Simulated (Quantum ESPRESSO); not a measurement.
**CsI (Pm-3m): functionals and potentials for phonons**

Aim: how far do the phonons of CsI (Pm-3m) hang on the functional and the potentials?

Method: DFT LDA, scalar-relativistic, plane waves, PseudoDojo norm-conserving pseudopotentials, in Quantum ESPRESSO 7.5.

### 1. The starting structure

It takes space group Pm-3m (No. 221, cubic). The conventional cell has a = 4.567 Å, b = 4.567 Å, c = 4.567 Å, α = 90.00°, β = 90.00°, γ = 90.00°. Nearest to Cs lie 8 I at 3.95 Å. I has 8 Cs at 3.95 Å nearest. Farther neighbours and most contacts between anions are not listed.

### 2. A probe with smearing

Before anything dear is run, a loose run with smearing shows whether this is a metal and how far the cell is from rest.

Input file probe.in:

```
&control
   calculation = 'scf'
   prefix = 'x'
   outdir = './tmp'
   pseudo_dir = './pseudo'
   tprnfor = .true.
   tstress = .true.
   verbosity = 'high'
/
&system
   ibrav = 0
   nat = 2
   ntyp = 2
   ecutwfc = 70.0
   occupations = 'smearing'
   smearing = 'gaussian'
   degauss = 0.01
/
&electrons
   conv_thr = 1.0d-07
   mixing_beta = 0.7
   electron_maxstep = 100
/
ATOMIC_SPECIES
 Cs    132.9055  Cs.upf
 I     126.9045  I.upf
CELL_PARAMETERS angstrom
     4.566700000    0.000000000    0.000000000
     0.000000000    4.566700000    0.000000000
     0.000000000    0.000000000    4.566700000
ATOMIC_POSITIONS crystal
 Cs     0.000000000   0.000000000   0.000000000
 I      0.500000000   0.500000000   0.500000000
K_POINTS automatic
 4 4 4 0 0 0
```

On the command line:

```bash
$ OMP_NUM_THREADS=1 mpirun -n 4 pw.x -nk 4 -in probe.in > probe.out
```

Output:

```text
[banners, grids, parts of the stress and lines that vanish by symmetry left out]
Program PWSCF v.7.5
     Message from routine setup:
     using ibrav=0 with symmetry is DISCOURAGED, use correct ibrav instead
[...]
kinetic-energy cutoff     =      70.0000  Ry
     charge density cutoff     =     280.0000  Ry
     scf convergence threshold =      1.0E-07
[...]
Exchange-correlation= SLA  PW   NOGX NOGC
                           (   1   4   0   0   0   0   0)
[...]
48 Sym. Ops., with inversion, found
[...]
(     0          1          0      )
                  (     0          0          1      )
[...]
(  0.0000000  1.0000000  0.0000000 )
                  (  0.0000000  0.0000000  1.0000000 )
[...]
(     0         -1          0      )
                  (     0          0          1      )
[...]
(  0.0000000 -1.0000000  0.0000000 )
[...]
(     0          0          1      )
                  (     1          0          0      )
[...]
( -1.0000000  0.0000000  0.0000000 )
                  (  0.0000000  1.0000000  0.0000000 )
[...]
number of k points=    10  Gaussian smearing, width (Ry)=  0.0100
[...]
End of self-consistent calculation
[...]
the Fermi energy is     4.2552 ev
!    total energy              =     -73.13614413 Ry
[...]
convergence has been achieved in   5 iterations
[...]
atom    1 type  1   force =     0.00000000    0.00000000    0.00000000
     atom    2 type  2   force =     0.00000000    0.00000000    0.00000000
[...]
Total force =     0.000000     Total SCF correction =     0.000000
[...]
total   stress  (Ry/bohr**3)                   (kbar)     P=      -14.03
[...]
XML data file, charge density, pseudopotentials, collected wavefunctions

   JOB DONE.
```

It took 4.8 s on 4 MPI ranks of Intel Xeon at 2.70GHz, shared host; 17 s of CPU time.

Read from the output:

* volume per atom: 47.62 Å³
* pressure: -1.403 GPa
* gap on the k-mesh: 3.523 eV

A gap of 3.5 eV opens on this mesh, so the crystal is taken as an insulator; the start stands at -1.4 GPa.

### 3. Relaxing the cell and atoms

The relaxation runs at a cutoff a fifth above that of the response, since stress converges more slowly with the basis than frequencies do. Forces and stress are brought to rest with tight thresholds.

Input file relax.in:

```
&control
   calculation = 'vc-relax'
   prefix = 'x'
   outdir = './tmp'
   pseudo_dir = './pseudo'
   tprnfor = .true.
   tstress = .true.
   forc_conv_thr = 2.0d-05
   etot_conv_thr = 1.0d-07
   nstep = 40
/
&system
   ibrav = 0
   nat = 2
   ntyp = 2
   ecutwfc = 84
   occupations = 'fixed'
   nbnd = 10
/
&electrons
   conv_thr = 1.0d-11
   mixing_beta = 0.7
   electron_maxstep = 100
/
&ions
/
&cell
   press_conv_thr = 0.2
/
ATOMIC_SPECIES
 Cs    132.9055  Cs.upf
 I     126.9045  I.upf
CELL_PARAMETERS angstrom
     4.566700000    0.000000000    0.000000000
     0.000000000    4.566700000    0.000000000
     0.000000000    0.000000000    4.566700000
ATOMIC_POSITIONS crystal
 Cs     0.000000000   0.000000000   0.000000000
 I      0.500000000   0.500000000   0.500000000
K_POINTS automatic
 4 4 4 0 0 0
```

On the command line:

```bash
$ OMP_NUM_THREADS=1 mpirun -n 4 pw.x -nk 4 -in relax.in > relax.out
```

Output:

```text
[banners, grids, parts of the stress and lines that vanish by symmetry left out]
[banner, memory and clock lines left out]
Program PWSCF v.7.5

[...]
kinetic-energy cutoff     =      84.0000  Ry
     charge density cutoff     =     336.0000  Ry
     scf convergence threshold =      1.0E-11
[...]
energy convergence thresh.=      1.0E-07
     force convergence thresh. =      2.0E-05
     press convergence thresh. =      2.0E-01
     Exchange-correlation= SLA  PW   NOGX NOGC
                           (   1   4   0   0   0   0   0)
[...]
48 Sym. Ops., with inversion, found
[...]
number of k points=    10
[...]
End of self-consistent calculation
[...]
highest occupied, lowest unoccupied level (ev):     2.8673    6.3912
!    total energy              =     -73.13616843 Ry
[...]
convergence has been achieved in   9 iterations
[...]
atom    1 type  1   force =     0.00000000    0.00000000    0.00000000
     atom    2 type  2   force =     0.00000000    0.00000000    0.00000000
     Total force =     0.000000     Total SCF correction =     0.000000
[...]
total   stress  (Ry/bohr**3)                   (kbar)     P=      -14.00
[...]
number of bfgs steps    =   0
[...]
CELL_PARAMETERS (angstrom)
[...]
ATOMIC_POSITIONS (crystal)
Cs               0.0000000000        0.0000000000        0.0000000000
I                0.5000000000        0.5000000000        0.5000000000
[...]
New effective cutoffs (rho, wfc):  337.16   84.36
[...]
End of self-consistent calculation
[...]
highest occupied, lowest unoccupied level (ev):     2.9267    6.4742
!    total energy              =     -73.13659400 Ry
[...]
convergence has been achieved in   7 iterations
[...]
atom    1 type  1   force =     0.00000000    0.00000000    0.00000000
     atom    2 type  2   force =     0.00000000    0.00000000    0.00000000
     Total force =     0.000000     Total SCF correction =     0.000000
[...]
total   stress  (Ry/bohr**3)                   (kbar)     P=      -13.34
[...]
number of bfgs steps    =   1
[...]
WARNING: bfgs curvature condition failed, Theta= 0.844
[...]
CELL_PARAMETERS (angstrom)
[...]
ATOMIC_POSITIONS (crystal)
Cs               0.0000000000        0.0000000000        0.0000000000
I                0.5000000000        0.5000000000        0.5000000000
[...]
New effective cutoffs (rho, wfc):  339.58   84.96
[...]
End of self-consistent calculation
[...]
highest occupied, lowest unoccupied level (ev):     3.0170    6.6007
!    total energy              =     -73.13718885 Ry
[...]
convergence has been achieved in  10 iterations
[...]
atom    1 type  1   force =     0.00000000    0.00000000    0.00000000
     atom    2 type  2   force =     0.00000000    0.00000000    0.00000000
     Total force =     0.000000     Total SCF correction =     0.000000
[...]
total   stress  (Ry/bohr**3)                   (kbar)     P=      -12.29
[...]
number of bfgs steps    =   2
[...]
CELL_PARAMETERS (angstrom)
[...]
ATOMIC_POSITIONS (crystal)
[...]
New effective cutoffs (rho, wfc):  343.27   85.89
[...]
End of self-consistent calculation
[...]
convergence has been achieved in   9 iterations
[...]
atom    1 type  1   force =     0.00000000    0.00000000    0.00000000
     atom    2 type  2   force =     0.00000000    0.00000000    0.00000000
     Total force =     0.000000     Total SCF correction =     0.000000
[...]
total   stress  (Ry/bohr**3)                   (kbar)     P=       -2.32
[...]
number of bfgs steps    =   5
[...]
New effective cutoffs (rho, wfc):  361.45   90.43
[...]
highest occupied, lowest unoccupied level (ev):     3.8538    7.6522
!    total energy              =     -73.13973639 Ry
[...]
convergence has been achieved in   8 iterations
[...]
atom    1 type  1   force =     0.00000000    0.00000000    0.00000000
     atom    2 type  2   force =     0.00000000    0.00000000    0.00000000
     Total force =     0.000000     Total SCF correction =     0.000000
[...]
total   stress  (Ry/bohr**3)                   (kbar)     P=        0.28
[...]
number of bfgs steps    =   6
[...]
New effective cutoffs (rho, wfc):  361.04   90.33
[...]
highest occupied, lowest unoccupied level (ev):     3.8378    7.6395
!    total energy              =     -73.13973729 Ry
[...]
convergence has been achieved in   8 iterations
[...]
atom    1 type  1   force =     0.00000000    0.00000000    0.00000000
     atom    2 type  2   force =     0.00000000    0.00000000    0.00000000
     Total force =     0.000000     Total SCF correction =     0.000000
[...]
total   stress  (Ry/bohr**3)                   (kbar)     P=       -0.01
[...]
number of bfgs steps    =   7
[...]
small trust_radius: resetting bfgs history
[...]
CELL_PARAMETERS (angstrom)
[...]
ATOMIC_POSITIONS (crystal)
[...]
New effective cutoffs (rho, wfc):  361.04   90.33
[...]
End of self-consistent calculation
[...]
highest occupied, lowest unoccupied level (ev):     3.8378    7.6396
!    total energy              =     -73.13973729 Ry
[...]
convergence has been achieved in   2 iterations
[...]
atom    1 type  1   force =     0.00000000    0.00000000    0.00000000
     atom    2 type  2   force =     0.00000000    0.00000000    0.00000000
     Total force =     0.000000     Total SCF correction =     0.000000
[...]
total   stress  (Ry/bohr**3)                   (kbar)     P=       -0.01
[...]
bfgs converged in   9 scf cycles and   8 bfgs steps
[...]
End of BFGS Geometry Optimization
     Final enthalpy           =     -73.1397372874 Ry
     File ./tmp/x.bfgs deleted, as requested
[...]
CELL_PARAMETERS (angstrom)
[...]
ATOMIC_POSITIONS (crystal)
Cs               0.0000000000        0.0000000000        0.0000000000
I                0.5000000000        0.5000000000        0.5000000000
[...]
Final scf calculation at the relaxed structure.
[...]
kinetic-energy cutoff     =      84.0000  Ry
     charge density cutoff     =     336.0000  Ry
     scf convergence threshold =      1.0E-13
[...]
press convergence thresh. =      2.0E-01
     Exchange-correlation= SLA  PW   NOGX NOGC
                           (   1   4   0   0   0   0   0)
[...]
48 Sym. Ops., with inversion, found
[...]
number of k points=    10
[...]
c_bands:  1 eigenvalues not converged
     c_bands:  2 eigenvalues not converged
[...]
End of self-consistent calculation
[...]
highest occupied, lowest unoccupied level (ev):     3.8378    7.6396
!    total energy              =     -73.13972321 Ry
[...]
convergence has been achieved in  10 iterations
[...]
atom    1 type  1   force =     0.00000000    0.00000000    0.00000000
     atom    2 type  2   force =     0.00000000    0.00000000    0.00000000
     Total force =     0.000000     Total SCF correction =     0.000000
[...]
total   stress  (Ry/bohr**3)                   (kbar)     P=       -0.02
[...]
XML data file, charge density, pseudopotentials, collected wavefunctions
```

Wall time 55 s (4 MPI ranks); 3.7 min of CPU time.

Step by step:

```
step  energy less that of the first step (eV)  largest force (eV/Å)  pressure (GPa)  volume (Å³)
   1                                   0.0000                0.0000           -1.40        95.24
   2                                  -0.0058                0.0000           -1.33        94.56
   3                                  -0.0139                0.0000           -1.23        93.55
   4                                  -0.0246                0.0000           -1.06        92.04
   5                                  -0.0373                0.0000           -0.76        89.82
   6                                  -0.0477                0.0000           -0.23        86.55
   7                                  -0.0485                0.0000            0.03        85.19
   8                                  -0.0486                0.0000            0.00        85.33
   9                                  -0.0486                0.0000            0.00        85.33
  10                                  -0.0484                0.0000            0.00        85.33
```

```
conventional cell, symmetrised  before  after   change
                         a (Å)   4.567  4.403   -3.6 %
                         b (Å)   4.567  4.403   -3.6 %
                         c (Å)   4.567  4.403   -3.6 %
              volume (Å³/atom)   47.62  42.67  -10.4 %
```

The relaxed structure:

```
CELL_PARAMETERS angstrom
4.40255 0.00000 0.00000
0.00000 4.40255 0.00000
0.00000 0.00000 4.40255
ATOMIC_POSITIONS crystal
Cs 0.00000 0.00000 0.00000
I 0.50000 0.50000 0.50000
```

The last row of the table of steps is pw.x's closing run on a basis chosen anew for the final cell, so its energy can jump.

Read from the output:

```
volume per atom   : 42.67 Å³
pressure          : -0.002 GPa
gap on the k-mesh : 3.802 eV
```

The volume changes by -10.4 % from the cell with which this run began.

### 4. Self-consistent run for the response

The response is built on this ground state, so it is converged far tighter than an energy would need. With a gap, occupations are fixed, which also allows the response to an electric field.

Input file scf.in:

```
&control
   calculation = 'scf'
   prefix = 'x'
   outdir = './tmp'
   pseudo_dir = './pseudo'
   tprnfor = .true.
   tstress = .true.
/
&system
   ibrav = 0
   nat = 2
   ntyp = 2
   ecutwfc = 70.0
   occupations = 'fixed'
   nbnd = 10
/
&electrons
   conv_thr = 1.0d-12
   mixing_beta = 0.7
   electron_maxstep = 100
/
ATOMIC_SPECIES
 Cs    132.9055  Cs.upf
 I     126.9045  I.upf
CELL_PARAMETERS angstrom
     4.402551278    0.000000000    0.000000000
     0.000000000    4.402551278    0.000000000
     0.000000000    0.000000000    4.402551278
ATOMIC_POSITIONS crystal
 Cs     0.000000000   0.000000000   0.000000000
 I      0.500000000   0.500000000   0.500000000
K_POINTS automatic
 4 4 4 0 0 0
```

On the command line:

```bash
$ OMP_NUM_THREADS=1 mpirun -n 4 pw.x -nk 4 -in scf.in > scf.out
```

Output:

```text
[banners, grids, parts of the stress and lines that vanish by symmetry left out]
[banner, memory and clock lines left out]
Program PWSCF v.7.5

[...]
kinetic-energy cutoff     =      70.0000  Ry
     charge density cutoff     =     280.0000  Ry
     scf convergence threshold =      1.0E-12
[...]
Exchange-correlation= SLA  PW   NOGX NOGC
                           (   1   4   0   0   0   0   0)
[...]
48 Sym. Ops., with inversion, found
[...]
number of k points=    10
[...]
End of self-consistent calculation
[...]
highest occupied, lowest unoccupied level (ev):     3.8379    7.6398
!    total energy              =     -73.13969772 Ry
[...]
convergence has been achieved in  11 iterations
[...]
atom    1 type  1   force =     0.00000000    0.00000000    0.00000000
     atom    2 type  2   force =     0.00000000    0.00000000    0.00000000
     Total force =     0.000000     Total SCF correction =     0.000000
[...]
total   stress  (Ry/bohr**3)                   (kbar)     P=       -0.03
[...]
XML data file, charge density, pseudopotentials, collected wavefunctions
```

It took 5.5 s on 4 MPI ranks; 21 s of CPU time.

Read from the output:

```yaml
pressure: -0.003000 GPa
```

The cell stands at -0.0030 GPa, close enough for phonons.

[end of part 1 of 4]

[Host names and launcher messages were left out of these logs when they were recorded.]

[Logs are printed without paths, hosts, clocks, repeated set-up lines and the standing remarks that a program may print on its own settings, such as how far it seeks lower states.]

[Hosts, paths, dates, database ids (printed as entryN), source tags and the programs' standing remarks are cut or masked in the printed files.]
